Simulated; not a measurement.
# GaAs (F-43m): from the cell to its phonons, part 2 of 4

Wanted: phonon frequencies of GaAs (F-43m) and what follows from them.

DFT LDA, scalar-relativistic, plane waves, PAW; PAW set soft_1.

So far. Step 3 (Relaxing to small forces for the phonons, k-mesh …): The forces vanish by symmetry and the pressure is 0.005 GPa, within the tolerances set. The cell now holds 21.99 Å³/atom.

## (4) A first phonon run

The phonons are first tried on the mesh that the gap suggested.

Input file input.yaml:

```yaml
crystal:
  lattice:
    - [0.0, 2.8015383337, 2.8015383337]
    - [2.8015383337, 0.0, 2.8015383337]
    - [2.8015383337, 2.8015383337, 0.0]
  atoms:
    - { symbol: Ga, position: [0.0, 0.0, 0.0] }
    - { symbol: As, position: [0.25, 0.25, 0.25] }
kpoints:
  mp_grid: { grid: [12, 12, 12] }
hamiltonian:
  xc: lda
  pseudopotentials: { kind: paw, paw: { folder: soft_1 }, xc_functional: pbe }
scf:
  occupations: { method: fixed }
output:
  eigenvalues: true
phonons:
  method: dfpt
  dielectric: true
  rigid_motions: translations
```

Launch:

```console
$ dft run input.yaml --threads 8 --pin off --max-ram 16384MiB --backend cpu --events-out ev --progress --plain --runs-dir out
```

Numbers of over 12 decimals in the logs are rounded to 6 here.

The program printed:

```text
[...]
Crystal: 2 atoms, lattice volume = 43.976 Å³
Basis set: ecut = 420 eV, 869 PW (Γ), exchange–correlation on 54×54×54 points (8 copies of the dense FFT grid, shifted against one another)
Bands: 18, of which v1, the nominal top of the filled ones, is band 14 counted from 1 (13 counted from 0)
Symmetry: 24 space group operations
k-points: 280 of 1728 (irreducible under 4 space group operations, time reversal used)
[...]
optical modes at Γ + LO–TO along q̂ = [1.0000, 0.0000, 0.0000]:
      ω (cm⁻¹)  modes    IR ((D/Å)²/amu)
[...]
optical modes at Γ + LO–TO along q̂ = [0.0000, 1.0000, 0.0000]:
      ω (cm⁻¹)  modes    IR ((D/Å)²/amu)
        268.80      2             5.4229
        285.78      1             2.7114
  optical modes at Γ + LO–TO along q̂ = [0.0000, 0.0000, 1.0000]:
      ω (cm⁻¹)  modes    IR ((D/Å)²/amu)
        268.80      2             5.4229
        285.78      1             2.7114
[key lines of the parts left out:]
SCF converged after 9 iterations
Free energy (F): -8481.307065 eV
Fermi energy:    7.973790 eV
```

It took 37 s on 8 threads of Intel Xeon at 2.70GHz, shared host; peak memory 1.3 GiB; 3.5 min of CPU time.

This step gave:

* sum-rule residual before enforcement: 2.52e-4 eV/Å²
* miss of the charge sum rule: 6.19e-5 e
* estimated error of the dielectric tensor: 0.03966
* estimated error of the Born charges: 0.01563 e
* point group: -43m
* highest optical mode at the zone centre (no LO-TO term): 268.8 cm⁻¹
* lowest optical zone-centre mode: 268.8 cm⁻¹
* mean high-frequency dielectric constant: 13.97
* largest Born charge (third of the trace): 2.060 e
* mean static dielectric constant: 15.79
* top of the zone-centre spectrum with the field: 285.8 cm⁻¹

The highest optical mode at Γ without the field comes at 268.8 cm⁻¹, but the log warns of the mesh: “the force constants stand on the 12×12×12 k-mesh, whose period is 9.25 times the interband length at k = (0.0000, 0.0000, 0.0000), direct gap 0.491 eV, under 14: take them and everything formed from them as unconverged”.

## (5) Relaxing to small forces for the phonons, k-mesh 20×20×20

The k mesh is raised to 20×20×20 since a zone-centre run on the first mesh warned that it was too coarse for the force constants, and the cell is relaxed again on it.

input.yaml, the sections that differ from step 4:

```yaml
kpoints:
  mp_grid: { grid: [20, 20, 20] }
output:
  forces: true
  stress: true
  eigenvalues: true
relax:
  adjacent_minimum: "off"
  f_tol: 0.001
  max_steps: 60
  cell: { stress_tol: 0.01 }
# crystal, hamiltonian, scf: as in step 4
# phonons: removed
```

The program printed:

```text
[...]
Crystal: 2 atoms, lattice volume = 43.976 Å³
Basis set: ecut = 420 eV, 869 PW (Γ)
Bands: 18, of which v1, the nominal top of the filled ones, is band 14 counted from 1 (13 counted from 0)
Symmetry: 24 space group operations
[...]
k-points: 256 of 8000 (time reversal used)
[...]
k-point 255: bands = [... 10 lower, -2.3325, 1.1737, 4.2895, 4.4802, 12.6258, 12.6346, 13.3621, 13.9431]
--- Relaxed structure (2 steps of the walk, 2 accepted, 1 SCFs on fresh bases) ---
[...]
cell:  # Å, volume = 43.9831 Å³
    - [0, 2.801681, 2.801681]
    - [2.801681, 0, 2.801681]
    - [2.801681, 2.801681, 0]
  atoms:
    - { symbol: Ga, position: [0, 0, 0] }
    - { symbol: As, position: [0.25, 0.25, 0.25] }
[key lines of the parts left out:]
SCF converged after 6 iterations
Free energy (F): -8481.307512 eV
Fermi energy:    7.971421 eV
P = ⅓ Tr σ = 0.0028 GPa (0.028 kbar)
```

Run time: 13 s. Hardware: 8 threads; peak memory 0.63 GiB.

Little changed from the start: no atom moved by 0.005 Å and no cell edge by 0.1 %.

Numbers from this step:

| Property | Result |
| --- | --- |
| pressure | 0.002819 GPa |
| gap on the k-mesh | 0.4901 eV |
| direct gap on mesh | 0.4901 eV |

The forces vanish by symmetry and the pressure is 0.003 GPa, within the tolerances set. The cell now holds 21.99 Å³/atom.

## (6) Linear response at the zone centre

The zone centre comes first: it holds the modes that light can see, as far as symmetry allows. The response to a homogeneous field gives the Born charges and the dielectric tensor.

input.yaml, the sections that differ from step 5:

```yaml
crystal:
  lattice:
    - [0.0, 2.8016813138, 2.8016813138]
    - [2.8016813138, 0.0, 2.8016813138]
    - [2.8016813138, 2.8016813138, 0.0]
  atoms:
    - { symbol: Ga, position: [0.0, 0.0, 0.0] }
    - { symbol: As, position: [0.25, 0.25, 0.25] }
output:
  eigenvalues: true
phonons:
  method: dfpt
  dielectric: true
  rigid_motions: translations
# kpoints, hamiltonian, scf: as in step 5
# relax: removed
```

The program printed:

```text
[...]
Crystal: 2 atoms, lattice volume = 43.983 Å³
Basis set: ecut = 420 eV, 869 PW (Γ), exchange–correlation on 54×54×54 points (8 copies of the dense FFT grid, shifted against one another)
Bands: 18, of which v1, the nominal top of the filled ones, is band 14 counted from 1 (13 counted from 0)
Symmetry: 24 space group operations
k-points: 1166 of 8000 (irreducible under 4 space group operations, time reversal used)
[...]
SCF iter   1: F=—  HF=-8481.461280 eV  |F-HF|=—  |Δ(HF+E_count)|=         —  Δρ=4.26e-2  dr2=5.02e-1  ethr=3.10e-3  ⟨swp⟩=4.8  Hψ=91310  notcnv=0  defer=2157
[...]
SCF iter   9: F=-8481.307512 eV  HF=-8481.307512 eV  |F-HF|=7.28e-12  |Δ(HF+E_count)|=   2.07e-9  Δρ=3.01e-7  dr2=1.21e-11  ethr=1.00e-12  ⟨swp⟩=6.4  Hψ=142446  notcnv=0
SCF 1 converged in 9 iterations: F = -8481.307512 eV  dr2 = 1.21e-11
[...]
Bands: 15, of which v1, the nominal top of the filled ones, is band 14 counted from 1 (13 counted from 0)
k-points: 1012
[...]
Eigensolver: Dense (1012 Hₖ)
SCF iter   1: F=—  HF=-8481.306104 eV  |F-HF|=—  |Δ(HF+E_count)|=         —  Δρ=1.26e-4  dr2=2.75e-6  ethr=1.00e-1
[...]
SCF iter   4: F=-8481.306103 eV  HF=-8481.306103 eV  |F-HF|=5.33e-9  |Δ(HF+E_count)|=   2.18e-7  Δρ=3.93e-6  dr2=5.07e-9  ethr=4.90e-10
SCF 1 converged in 4 iterations: F = -8481.306103 eV  dr2 = 5.07e-9
[...]
SCF converged after 9 iterations
Free energy (F): -8481.307512 eV
[...]
Internal energy: -8481.307512 eV  (E = F + TS)
E sigma→0 (E₀):  -8481.307512 eV
Fermi energy:    7.971420 eV
[...]
--- Band table (eV; the first three rows and the last of 1166) ---
  k-point 0: bands = [... 10 lower, -5.0051, 7.9714, 7.9714, 7.9714, 8.4615, 11.6686, 11.6686, 11.6686]
  k-point 1: bands = [... 10 lower, -4.9744, 7.3157, 7.9265, 7.9265, 8.9831, 11.7091, 11.7346, 11.7346]
  k-point 2: bands = [... 10 lower, -4.8832, 6.4136, 7.8047, 7.8047, 9.4361, 11.9128, 11.9128, 11.9224]
  k-point 1165: bands = [... 10 lower, -2.3325, 1.1737, 4.2895, 4.4802, 12.6258, 12.6346, 13.3621, 13.9431]
[...]
ASR residual: 2.573e-4 → 0.000e0 eV/Å²; symmetrization residual: 7.261e-7 eV/Å²
  ASR residual per site (eV/Å²): 2.57e-4 6.15e-5
  Γ frequencies (cm⁻¹): 0.00 0.00 0.00 268.68 268.68 268.68
  ε∞ (high-frequency dielectric tensor):
       13.972643    -0.000000    -0.000000
       -0.000000    13.972643     0.000000
       -0.000000     0.000000    13.972643
  ε⁰ (static dielectric tensor: ions relaxed, cell fixed):
       15.794435    -0.000000    -0.000000
       -0.000000    15.794435     0.000000
       -0.000000     0.000000    15.794435
  ε⁰ − ε∞ (ionic part):
        1.821792    -0.000000     0.000000
       -0.000000     1.821792     0.000000
        0.000000     0.000000     1.821792
[...]
Born effective charges Z* (e; rows j = field, columns β = displacement):
    site 0:
         2.06040   -0.00000    0.00000
        -0.00000    2.06040    0.00000
         0.00000    0.00000    2.06040
    site 1:
        -2.06040    0.00000   -0.00000
         0.00000   -2.06040   -0.00000
        -0.00000   -0.00000   -2.06040
  Z* charge neutrality: 9.193e-5 e pre-enforcement
[...]
optical modes at Γ without the LO–TO term, one row a degenerate level:
      ω (cm⁻¹)  modes    IR ((D/Å)²/amu)
        268.68      3             8.1359
  optical modes at Γ + LO–TO along q̂ = [1.0000, 0.0000, 0.0000]:
      ω (cm⁻¹)  modes    IR ((D/Å)²/amu)
        268.68      2             5.4239
        285.66      1             2.7120
  optical modes at Γ + LO–TO along q̂ = [0.0000, 1.0000, 0.0000]:
      ω (cm⁻¹)  modes    IR ((D/Å)²/amu)
        268.68      2             5.4239
        285.66      1             2.7120
  optical modes at Γ + LO–TO along q̂ = [0.0000, 0.0000, 1.0000]:
      ω (cm⁻¹)  modes    IR ((D/Å)²/amu)
        268.68      2             5.4239
        285.66      1             2.7120
```

Wall time 2.2 min (8 threads); peak memory 4.1 GiB; 13 min of CPU time.

Numbers from this step:

| Item | Value |
| --- | --- |
| sum-rule residual before enforcement | 2.57e-4 eV/Å² |
| miss of the charge sum rule | 9.19e-5 e |
| estimated error of the dielectric tensor | 0.03965 |
| estimated error of the Born charges | 0.01565 e |
| highest optical mode at the zone centre (no LO-TO term) | 268.7 cm⁻¹ |
| lowest optical zone-centre mode | 268.7 cm⁻¹ |
| top of the zone-centre spectrum with the field | 285.7 cm⁻¹ |

Without the LO-TO term. Patterns of degenerate modes are one choice out of their space. The modes at Γ (shares of kinetic energy by element, %):

```
mode  frequency (cm⁻¹)  symmetry  Ga %  As %
   1               0.0  acoustic    48    52
   2               0.0  acoustic    48    52
   3               0.0  acoustic    48    52
   4             268.7        T2    52    48
   5             268.7        T2    52    48
   6             268.7        T2    52    48
```

Displacements in mode 6 (268.7 cm⁻¹), the largest set to 1:
```
Ga1  0.00  1.00  0.17
As2  0.00 -0.93 -0.16
```

Optical modes at the zone centre, without and with the macroscopic field of the longitudinal modes; each column is sorted by frequency, so a row need not hold one and the same mode. Modes with and without the field, by row:

```
rank among optical modes  no field (cm⁻¹)  q along (1, 0, 0) (cm⁻¹)
                       1            268.7                     268.7
                       2            268.7                     268.7
                       3            268.7                     285.7
```

Born charge (rows field, columns displacement) (e), principal values of the symmetric part by kind of site:

```
atom  atoms with these values    low  middle   high   mean
 Ga1                        1   2.06    2.06   2.06   2.06
 As2                        1  -2.06   -2.06  -2.06  -2.06
```

In full for As2:

```
-2.06  0.00  0.00
 0.00 -2.06  0.00
 0.00  0.00 -2.06
```

High-frequency dielectric tensor:

```
13.97  0.00  0.00
 0.00 13.97  0.00
 0.00  0.00 13.97
```

Static dielectric tensor (ions relaxed, fixed cell):

```
15.79  0.00  0.00
 0.00 15.79  0.00
 0.00  0.00 15.79
```

Transverse modes. Infrared lines, with heights relative to the strongest:

```
position (cm⁻¹)  label  relative intensity
            269     T2                 100
```

Before it was imposed, the acoustic sum rule was missed by 2.6e-4 eV/Å² and the charge sum rule by 9.2e-5 e. Small misses are needed for a sound result but don't prove that mesh and cutoff are converged. Against the first mesh the highest mode moved by -0.1 cm⁻¹. The lowest optical mode is real, 269 cm⁻¹.

The log warns of the k mesh: “the force constants stand on the 20×20×20 k-mesh, whose period is 10.12 times the interband length at k = (0.0000, 0.0000, 0.0000), direct gap 0.490 eV, under 14: take them and everything formed from them as unconverged”.

(Part 2 of 4 ends here.)

[Logs are printed without paths, hosts, clocks, repeated set-up lines and the standing remarks that a program may print on its own settings, such as how far it seeks lower states.]

[Hosts, paths, dates, database ids (printed as entryN), source tags and the programs' standing remarks are cut or masked in the printed files.]
